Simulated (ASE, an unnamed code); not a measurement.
## Localised basis functions on CsF-terminated CsHgF3 nanocube (64 atoms)

Aim: test how closely localised support functions follow the reference on CsF-terminated CsHgF3 nanocube (64 atoms), and at what cost. A setting counts as converged where the r.m.s. difference of forces stays under 1 % of the r.m.s. force.

Program: the unnamed code. Level of theory: Kohn-Sham DFT, PBE, PAW (set soft_2), plane waves. Results are calculated unless marked as measured.

### Step 1. Starting point

The cell holds 64 atoms: 8 Hg, 36 F and 20 Cs. Its edges and angles: a = 21.140 Å, b = 21.140 Å, c = 21.140 Å, α = 90.0°, β = 90.0°, γ = 90.0°. It derives from CsHgF3 (cubic perovskite). Cube of 2 x 2 x 2 octahedra cut from cubic CsHgF3 (a = 4.57 Å) with CsF faces, the 7 outermost Cs removed for neutrality, 12 Å of vacuum; displaced by a Gaussian of 0.05 Å. Vacuum lies along a, b and c.

Limits known from the start: Beside vacuum, support functions can miss their usual error bounds without a warning. Spin–orbit coupling is left out, which matters for the levels of the heavy elements.

### Step 2. Plane-wave single point

This run is the reference for what follows, at a cutoff of 420 eV.

Input file input.yaml:

```yaml
crystal:
  lattice:
    - [21.14, 0.0, 0.0]
    - [0.0, 21.14, 0.0]
    - [0.0, 0.0, 21.14]
  atoms:
    - { symbol: Hg, position: [0.39625, 0.3975, 0.39193] }
    - { symbol: F, position: [0.38943, 0.39018, 0.2784] }
    - { symbol: F, position: [0.28372, 0.39212, 0.39176] }
    - { symbol: F, position: [0.39675, 0.28406, 0.39268] }
    - { symbol: Cs, position: [0.27763, 0.28459, 0.50271] }
    - { symbol: Hg, position: [0.39451, 0.38779, 0.60932] }
    - { symbol: F, position: [0.38854, 0.38902, 0.49708] }
    - { symbol: F, position: [0.28064, 0.39215, 0.60865] }
    - { symbol: F, position: [0.39243, 0.28437, 0.60892] }
    - { symbol: F, position: [0.39379, 0.39478, 0.71665] }
    - { symbol: Cs, position: [0.28534, 0.49759, 0.28293] }
    - { symbol: Hg, position: [0.394, 0.60931, 0.39081] }
    - { symbol: F, position: [0.38677, 0.60919, 0.28136] }
    - { symbol: F, position: [0.2891, 0.60588, 0.39096] }
    - { symbol: F, position: [0.39342, 0.49959, 0.39612] }
    - { symbol: Cs, position: [0.28444, 0.49944, 0.501] }
    - { symbol: Hg, position: [0.39158, 0.61066, 0.60902] }
    - { symbol: F, position: [0.39107, 0.61193, 0.49423] }
    - { symbol: F, position: [0.28554, 0.60896, 0.60673] }
    - { symbol: F, position: [0.39128, 0.49706, 0.61012] }
    - { symbol: Cs, position: [0.28208, 0.49954, 0.71689] }
    - { symbol: F, position: [0.39458, 0.60945, 0.71659] }
    - { symbol: F, position: [0.39189, 0.71921, 0.392] }
    - { symbol: Cs, position: [0.28564, 0.71825, 0.4997] }
    - { symbol: F, position: [0.39128, 0.71441, 0.60937] }
    - { symbol: Cs, position: [0.50095, 0.28446, 0.28384] }
    - { symbol: Hg, position: [0.60835, 0.39642, 0.39526] }
    - { symbol: F, position: [0.60725, 0.39061, 0.28367] }
    - { symbol: F, position: [0.50353, 0.39308, 0.39461] }
    - { symbol: F, position: [0.60676, 0.28389, 0.39582] }
    - { symbol: Cs, position: [0.4959, 0.28142, 0.50104] }
    - { symbol: Hg, position: [0.60605, 0.38881, 0.60719] }
    - { symbol: F, position: [0.6094, 0.3945, 0.50285] }
    - { symbol: F, position: [0.50077, 0.39011, 0.61289] }
    - { symbol: F, position: [0.60983, 0.28435, 0.60714] }
    - { symbol: Cs, position: [0.50009, 0.27922, 0.71545] }
    - { symbol: F, position: [0.61211, 0.39117, 0.71802] }
    - { symbol: Cs, position: [0.50263, 0.50522, 0.28159] }
    - { symbol: Hg, position: [0.60706, 0.60672, 0.38678] }
    - { symbol: F, position: [0.60688, 0.60942, 0.28168] }
    - { symbol: F, position: [0.49968, 0.61046, 0.39583] }
    - { symbol: F, position: [0.60577, 0.50419, 0.39261] }
    - { symbol: Cs, position: [0.5004, 0.50107, 0.497] }
    - { symbol: Hg, position: [0.60837, 0.6103, 0.6076] }
    - { symbol: F, position: [0.6065, 0.60337, 0.49885] }
    - { symbol: F, position: [0.49945, 0.60732, 0.60954] }
    - { symbol: F, position: [0.61221, 0.50135, 0.60498] }
    - { symbol: Cs, position: [0.49717, 0.5054, 0.71484] }
    - { symbol: F, position: [0.6075, 0.60698, 0.71635] }
    - { symbol: Cs, position: [0.4976, 0.71367, 0.28696] }
    - { symbol: F, position: [0.60691, 0.7186, 0.387] }
    - { symbol: Cs, position: [0.49667, 0.71174, 0.50044] }
    - { symbol: F, position: [0.61067, 0.71396, 0.60391] }
    - { symbol: Cs, position: [0.49801, 0.71606, 0.71264] }
    - { symbol: F, position: [0.72126, 0.38621, 0.38642] }
    - { symbol: Cs, position: [0.7198, 0.28237, 0.5007] }
    - { symbol: F, position: [0.71731, 0.38664, 0.60895] }
    - { symbol: Cs, position: [0.71636, 0.49687, 0.28403] }
    - { symbol: F, position: [0.71255, 0.60908, 0.38753] }
    - { symbol: Cs, position: [0.71376, 0.49998, 0.49974] }
    - { symbol: F, position: [0.71243, 0.60598, 0.60516] }
    - { symbol: Cs, position: [0.7157, 0.50398, 0.71186] }
    - { symbol: Cs, position: [0.71804, 0.7156, 0.4998] }
    - { symbol: Cs, position: [0.71734, 0.71521, 0.7164] }
kpoints:
  mp_grid: { grid: [1, 1, 1] }
hamiltonian:
  xc: pbe
scf:
  occupations: { method: fixed }
output:
  forces: true
  populations: true
  dos:
    method: { smearing: { sigma: 0.1 } }
    de: 0.1
    projected: { site_lists: { Cs: [Cs], F: [F], Hg: [Hg] } }
  eigenvalues: true
```

Launch:

```
$ dft run input.yaml --threads 32 --pin off --max-ram 143360MiB --backend cuda --events-out ev --progress --plain --runs-dir out
```

Numbers of over 12 decimals in the logs are rounded to 6 here.

Log:

```text
Engine: dft, aarch64-unknown-linux-gnu
Pseudopotentials: kind: paw
Pseudopotential: Hg, paw, valence charge 20, recommended cutoff 420 eV (normal), Hg.paw
Pseudopotential: F, paw, valence charge 7, recommended cutoff 420 eV (normal), F.paw
Pseudopotential: Cs, paw, valence charge 9, recommended cutoff 420 eV (normal), Cs.paw
[... 5 lines on functional and potentials left out ...]
device memory: the entry about to start is reckoned to put 11.7 GiB on a device that reports 182.5 GiB free
GPU FFT provider: cuFFT
GPU libraries: cuBLAS 13.8.1, cuFFT 12.4.0, cuSOLVER 12.3.2
GPU matrix products: emulated (plane waves: as basis.precision tells), large ones in fixed point in workspaces of 1.00 GiB
Crystal: 64 atoms, lattice volume = 9447.458 Å³
Basis set: ecut = 420 eV, 184307 PW (Γ), exchange–correlation on 288×288×288 points (8 copies of the dense FFT grid, shifted against one another)
Bands: 360, of which v1, the nominal top of the filled ones, is band 296 counted from 1 (295 counted from 0)
Symmetry: 1 space group operations
Space group: P1 (ITA 1), of the structure as read, at distance tolerance 2.1e-4 Å
k-points: 1
[... 7 lines on functional and potentials left out ...]
Initial density: superposition of atomic densities (neutral atoms: chi_scale 0, normalization atom), corrected by the library's trained network
Initial wavefunctions: pseudopotential atomic-orbital guess
GPU buffer pool allocated for 2985984 grid points (all kernels)
GPU transforms: local potential and band sums: pruned to the plane-wave sphere, on 144×144×144
Functional: x = pbe(κ = 0.804, μ = 0.219515), c = pbe(β = 0.066725)
SCF iter   1: F=—  HF=-253055.942072 eV  |F-HF|=—  |Δ(HF+E_count)|=         —  Δρ=1.13e-3  dr2=6.34e-1  ethr=1.77e-3  ⟨swp⟩=6.0  Hψ=1134  notcnv=0  defer=62
preconditioner: auto → Resta (q_TF=auto, 1.719 Å⁻¹)  ε∞=1.9  [insulator: Δε(μ)=1.926 eV  Ē_g=8.305 eV  n_scr=798 (ndim 8)  ℏωp=7.8 eV  f_vac=0.809  ε∞_Penn≈1.9  vacuum switching on, ρ_ref=5.0e-3 e/Å³]
SCF iter   2: F=—  HF=-253055.732280 eV  |F-HF|=—  |Δ(HF+E_count)|=   2.10e-1  Δρ=8.08e-4  dr2=9.66e-2  ethr=1.07e-4  ⟨swp⟩=4.0  Hψ=629  notcnv=0  defer=62
SCF iter   3: F=—  HF=-253055.728921 eV  |F-HF|=—  |Δ(HF+E_count)|=   3.36e-3  Δρ=6.80e-4  dr2=3.83e-2  ethr=1.63e-5  ⟨swp⟩=7.0  Hψ=577  notcnv=0  defer=62
SCF iter   4: F=—  HF=-253055.720877 eV  |F-HF|=—  |Δ(HF+E_count)|=   8.04e-3  Δρ=1.99e-4  dr2=2.98e-3  ethr=6.48e-6  ⟨swp⟩=4.0  Hψ=569  notcnv=0  defer=62
SCF iter   5: F=—  HF=-253055.722401 eV  |F-HF|=—  |Δ(HF+E_count)|=   1.52e-3  Δρ=7.20e-5  dr2=3.75e-4  ethr=5.03e-7  ⟨swp⟩=5.0  Hψ=685  notcnv=0  defer=62
SCF iter   6: F=—  HF=-253055.722572 eV  |F-HF|=—  |Δ(HF+E_count)|=   1.71e-4  Δρ=3.79e-5  dr2=9.61e-5  ethr=6.34e-8  ⟨swp⟩=4.0  Hψ=569  notcnv=0  defer=62
SCF iter   7: F=—  HF=-253055.729913 eV  |F-HF|=—  |Δ(HF+E_count)|=   7.34e-3  Δρ=9.41e-6  dr2=5.10e-6  ethr=1.62e-8  ⟨swp⟩=2.0  Hψ=625  notcnv=0  defer=62
SCF iter   8: F=—  HF=-253055.729920 eV  |F-HF|=—  |Δ(HF+E_count)|=   7.46e-6  Δρ=5.39e-6  dr2=1.73e-6  ethr=8.62e-10  ⟨swp⟩=2.0  Hψ=563  notcnv=0  defer=62
SCF iter   9: F=—  HF=-253055.729921 eV  |F-HF|=—  |Δ(HF+E_count)|=   1.15e-6  Δρ=1.56e-6  dr2=1.15e-7  ethr=2.92e-10  ⟨swp⟩=2.0  Hψ=562  notcnv=0  defer=62
SCF iter  10: F=-253055.729922 eV  HF=-253055.729922 eV  |F-HF|=5.29e-8  |Δ(HF+E_count)|=   4.40e-7  Δρ=5.58e-7  dr2=1.73e-8  ethr=1.69e-11  ⟨swp⟩=24.0  Hψ=2982  notcnv=0
SCF 1 converged in 10 iterations: F = -253055.729922 eV  dr2 = 1.73e-8
  greatest PAW one-centre occupation: 1.000 electrons in one spin orbital (limit 2), on the Hg atom at site 11 (counted from 0), in its partial waves of l = 1
SCF converged after 10 iterations
Free energy (F): -253055.729922 eV
Harris-Foulkes:  -253055.729922 eV  (|F-HF|=5.29e-8)
Internal energy: -253055.729922 eV  (E = F + TS)
E sigma→0 (E₀):  -253055.729922 eV
Fermi energy:    -2.165219 eV
--- Per-component energies (eV) ---
  E_band       = -10087.582756
  E_kinetic    = 15071.256954
  E_local      = -372628.290376  (includes V_loc(G=0)·N_el)
  E_nonlocal   = 3858.354725
  E_hartree    = 179106.324103
  E_xc         = -8117.601970
  E_vxc        = -8300.879016  (∫ρ·V_xc dr)
  E_paw        = -188100.143931  (= ΣΔE_a)
  E_vpaw       = -6300.754052  (= ΣTr[D̂ρ^β])
  E_aug_tail   = 0.081119  (compensation charges beyond the density's cutoff)
  E_ewald      = 117754.289455
  E_smearing   = -0.000000  (= −TS)
  E_closure    = -0.000000  (closes the sum)
  Σ components = -253055.729922   (vs F -253055.729922, Δ=0.00e0)
--- Forces (eV/Å), atoms counted from 1 ---
[... 64 lines of forces left out ...]
  max |Σ_I F_I| component: 1.01e-4 eV/Å
--- Band table (eV) ---
[... left out ...]
--- Löwdin populations: 64 sites ---
  site symbol       q [e]
[... 64 lines, one an atom, left out ...]
  spilling = 0.005360 (of n_electrons = 592.000000)
```

Elapsed: 4.6 s, on 1 × NVIDIA GB200 with 32 threads of Arm Neoverse V2, shared host; peak memory 2.7 GiB.

That memory is the host's; the program planned up to 11.7 GiB on the GPU. Forces of this run were stored rounded, and per-atom blocks of the log weren't kept.

Read from the output:

| Quantity | Value |
| --- | --- |
| free energy | -253055.7299 eV |
| free energy per atom | -3953.9958 eV/atom |
| SCF cycles | 10 |
| r.m.s. force component | 0.5381 eV/Å |
| longest force | 2.487 eV/Å |
| Fermi energy | -2.165 eV |
| gap (highest filled to lowest empty level) | 1.033 eV |
| spilling of the projection | 0.00536 |

Neighbours are counted within 3.77 Å (F-Cs), 2.74 Å (F-Hg).

Length of the force by element and coordination:

```
element  coordination  atoms  mean length of the force (eV/Å)  spread  least   most
     Cs           all     20                            0.694   0.299  0.228   1.15
     Cs             3      1                             1.03       0   1.03   1.03
     Cs             5     12                            0.879    0.16  0.570   1.15
     Cs             8      6                            0.346  0.0519  0.296  0.452
     Cs            12      1                            0.228       0  0.228  0.228
      F           all     36                            0.667   0.367  0.074   1.66
      F             4     21                            0.672   0.254  0.320   1.21
      F             5      3                             1.42   0.256   1.06   1.66
      F             6     12                            0.469   0.307  0.074   1.23
     Hg           all      8                             1.65   0.443  0.987   2.49
```

Löwdin charges by element and coordination (they lack the spilled electrons, 0.050 e an atom on average):

```
element  coordination  atoms  mean charge (e)  spread   least    most
     Cs           all     20            0.906  0.0296   0.823   0.945
     Cs             3      1            0.945       0   0.945   0.945
     Cs             5     12            0.925  0.0016   0.922   0.927
     Cs             8      6            0.878  0.0013   0.876   0.879
     Cs            12      1            0.823       0   0.823   0.823
      F           all     36           -0.729  0.0217  -0.755  -0.694
      F             4     21           -0.743  0.0058  -0.755  -0.731
      F             5      3           -0.746  0.0041  -0.751  -0.742
      F             6     12           -0.699  0.0036  -0.707  -0.694
     Hg           all      8             1.41  0.0098    1.39    1.42
```

Density of states as counts of states in windows of 1 eV (from the Fermi level), total and some projections:

```
from (eV)  to (eV)  total   F p  Cs p  Hg d  Cs s
      -10       -9    1.2   0.0   1.2   0.0   0.0
       -9       -8   22.0   0.2  21.6   0.0   0.1
       -8       -7   71.5   1.2  69.7   0.3   0.2
       -7       -6   24.5   3.0  18.0   3.2   0.1
       -6       -5   26.7  11.0   0.5  13.4   0.0
       -5       -4   54.4  12.2   1.1  40.0   0.1
       -4       -3   31.1  24.0   0.2   4.7   0.1
       -3       -2   64.3  56.6   0.6   5.3   0.3
       -2       -1   86.6  78.5   0.5   5.9   0.5
       -1        0   26.0  19.5   0.0   5.9   0.1
        0        1    2.2   1.1   0.0   0.5   0.5
        1        2    2.5   0.2   0.0   0.0   1.6
        2        3   18.2   1.0   0.1   0.0   5.1
        3        4   46.1   2.1   0.1   0.1  12.4
```

With fixed occupations the program's Fermi level is the highest filled level; weight inside the gap is the broadening of levels at its edges.

Between -26 and -10 eV lie 118 more states.

The stored curve holds about 528 of the 592 electrons; the rest, give or take the few that broadening carries across the Fermi level, lie in deeper levels below its range.

Not all projections were asked for or kept, so they needn't add up to the total.

The levels nearest the highest filled one (over half full), pooled over k-points and spins:

```
level less the highest filled one (eV)  occupation
                                -0.607           2
                                -0.293           2
                                -0.245           2
                                -0.099           2
                               -0.0711           2
                                     0           2
                                  1.03           0
                                  1.99           0
                                  2.14           0
                                  2.20           0
                                  2.47           0
                                  2.48           0
```

Mean Löwdin charges: Cs +0.91, F -0.73, Hg +1.41 e (they miss 0.54 % of the electrons, so they add up to more than the cell's charge). The largest share in the top eV of filled states is F p (75 % of the projected weight), and in the lowest eV of empty states Cs s (74 % of the projected weight).

### Step 3. Local order

These statistics describe the geometry on which the runs were made.

Normalised to the volume that the atoms fill. g(r), total and by pair (bins of 0.2 Å):

```
r (Å)  total   F-F  F-Cs   F-Hg  Cs-Cs  Cs-Hg  Hg-Hg
 2.10   0.36  0.00  0.00   2.54   0.00   0.00   0.00
 2.30   1.98  0.00  0.00  14.15   0.00   0.00   0.00
 2.50   0.24  0.00  0.00   1.71   0.00   0.00   0.00
 2.70   0.00  0.00  0.00   0.00   0.00   0.00   0.00
 2.90   0.00  0.00  0.00   0.00   0.00   0.00   0.00
 3.10   1.97  2.44  3.40   0.00   0.00   0.00   0.00
 3.30   3.75  5.34  5.84   0.00   0.00   0.00   0.00
 3.50   0.19  0.38  0.20   0.00   0.00   0.00   0.00
 3.70   0.02  0.00  0.00   0.00   0.00   0.25   0.00
 3.90   0.70  0.00  0.00   0.00   0.00   8.94   0.00
 4.10   0.31  0.00  0.00   0.00   0.00   3.98   0.00
 4.30   0.00  0.00  0.00   0.00   0.00   0.00   0.00
 4.50   0.89  1.60  0.00   0.00   2.96   0.00   6.28
 4.70   0.52  0.95  0.00   0.00   1.60   0.00   4.15
 4.90   0.08  0.00  0.00   0.57   0.00   0.00   0.00
 5.10   0.82  0.00  0.00   5.86   0.00   0.00   0.00
 5.30   0.14  0.00  0.03   0.95   0.00   0.00   0.00
 5.50   1.19  1.27  2.23   0.00   0.00   0.00   0.00
 5.70   1.20  1.42  2.13   0.00   0.00   0.00   0.00
 5.90   0.01  0.03  0.00   0.00   0.00   0.00   0.00
 6.10   0.00  0.00  0.00   0.00   0.00   0.00   0.00
 6.30   0.20  0.33  0.00   0.00   0.65   0.00   2.23
 6.50   0.62  0.97  0.00   0.00   2.75   0.00   2.98
 6.70   0.15  0.10  0.00   0.75   0.13   0.00   0.00
 6.90   0.32  0.00  0.00   2.25   0.00   0.00   0.00
 7.10   0.39  0.56  0.58   0.08   0.00   0.00   0.00
 7.30   0.68  1.03  0.97   0.00   0.00   0.13   0.00
 7.50   0.23  0.05  0.01   0.00   0.00   2.74   0.00
```

Bonds by pair of elements; cutoffs follow the first minimum of g(r), held within bounds set by covalent radii, and pairs that aren't listed don't count as bonded:

```
pair A-B  cutoff (Å)  bonds  mean length (Å)  spread (Å)  shortest (Å)  B about A  A about B
    F-Cs        3.77    123             3.24       0.079          3.08       3.42       6.15
    F-Hg        2.74     48             2.29       0.075          2.16       1.33          6
```

How many atoms have how many bonded neighbours:

```
element  mean  3   4   5   6  8  12
     Cs  6.15  1   0  12   0  6   1
      F  4.75  0  21   3  12  0   0
     Hg     6  0   0   0   8  0   0
```

Bond angles (no mean is given where the spread exceeds 20°):

```
  angle  count  mean (°)  spread (°)
Cs-F-Hg    171      89.8         2.4
Cs-F-Cs    153         -           -
 F-Hg-F    120         -           -
Hg-F-Hg     12       175         1.9
```

Bond length by coordination (bonds to H left out):

```
element  coordination  atoms  mean bond length (Å)
     Cs             3      1                  3.28
     Cs             5     12                  3.24
     Cs             8      6                  3.23
     Cs            12      1                  3.23
      F             4     21                  3.01
      F             5      3                  3.02
      F             6     12                  2.91
```

For some of the pairs, g(r) has its first main peak near 3.23 Å (F-F), 3.23 Å (F-Cs), 2.29 Å (F-Hg), 4.56 Å (Cs-Cs), 3.95 Å (Cs-Hg) and 4.52 Å (Hg-Hg). With the cutoffs above, 60 % of Cs atoms have 5, 58 % of F atoms have 4 and all Hg atoms have 6 bonded neighbours. The Cs-F-Hg angle averages 90° with a spread of 2°.

(Continued in part 2 of 2.)

[Logs are printed without paths, hosts, clocks, repeated set-up lines and the standing remarks that a program may print on its own settings, such as how far it seeks lower states.]

[Hosts, paths, dates, database ids (printed as entryN), source tags and the programs' standing remarks are cut or masked in the printed files.]
